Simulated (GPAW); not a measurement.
AlGaP2 (P-4m2), treated twice.

It takes space group P-4m2 (No. 115, tetragonal). The conventional cell has a = 3.865 Å, b = 3.865 Å, c = 5.456 Å, α = 90.00°, β = 90.00°, γ = 90.00°. Nearest to Al lie 4 P at 2.36 Å. Ga has 4 P at 2.37 Å nearest. Nearest to P lie 2 Al at 2.36 Å and 2 Ga at 2.37 Å. Farther neighbours are not listed.

```cif
data_structure
_symmetry_space_group_name_H-M 'P 1'
_symmetry_Int_Tables_number 1
_cell_length_a 3.8655
_cell_length_b 3.8655
_cell_length_c 5.4556
_cell_angle_alpha 90.000
_cell_angle_beta 90.000
_cell_angle_gamma 90.000
_cell_volume 81.52
loop_
_atom_site_label
_atom_site_type_symbol
_atom_site_fract_x
_atom_site_fract_y
_atom_site_fract_z
_atom_site_occupancy
Al1 Al 0.50000 0.50000 0.50000 1
Ga2 Ga 0.00000 0.00000 0.00000 1
P3 P 0.00000 0.50000 0.25039 1
P4 P 0.50000 0.00000 0.74961 1
```

The cell and positions are those that the Materials Project relaxed with its own functionals (PBE, PBE+U or r2SCAN), kept fixed.

The first (GPAW, G0W0 on LDA, PAW, 4×4×2 mesh, 174 bands, screening to 96 eV, Godby-Needs plasmon pole) moved the gap on the mesh from 1.49 eV to 2.11 eV.

What gap does the second give (GPAW, G0W0 on LDA, extrapolated in the cutoff, PAW, 4×4×2 mesh, screening to 160 eV, Godby-Needs plasmon pole)?

2.29 eV, that is +0.19 eV from the first. 

These stock PAW sets were not made for GW; the filled d or f shell of Ga lies in the frozen core, which bears on start and correction.

In the G0W0, extrapolated in the cutoff run levels were corrected at 2 k points alone, so a gap called «on the mesh» is the least over those, and an edge elsewhere would be missed.

Wall times in the study that this comes from, which may hold more runs than are used here (GPAW, LDA, AlGaP2, 4 atoms, cutoff 450 eV), all on 4 MPI ranks of Arm Neoverse V1, shared host:

| run | k-mesh | bands | screening cutoff | frequencies | wall time |
| --- | --- | --- | --- | --- | --- |
| SCF | 6×6×4 | – | – | – | 6 s |
| states at fixed density | 4×4×2 | 384 | – | – | 22 s |
| G0W0 | 4×4×2 | 174 | 96 eV | plasmon pole | 33 s |
| G0W0 | 4×4×2 | – | 160 eV | plasmon pole | 4.3 min |

Each time is that of one step. Some steps read the files of earlier runs, which need not all be listed here.

[Paths, hosts, dates, memory and timing lines, banners, echoed tables and standing remarks are left out of the program output.]

[Logs are printed without paths, hosts, clocks, repeated set-up lines and the standing remarks that a program may print on its own settings, such as how far it seeks lower states.]

[Runs of the session that timed out or met a known fault of the program may be left out.]

[Hosts, paths, dates, database ids (printed as entryN), source tags and the programs' standing remarks are cut or masked in the printed files.]
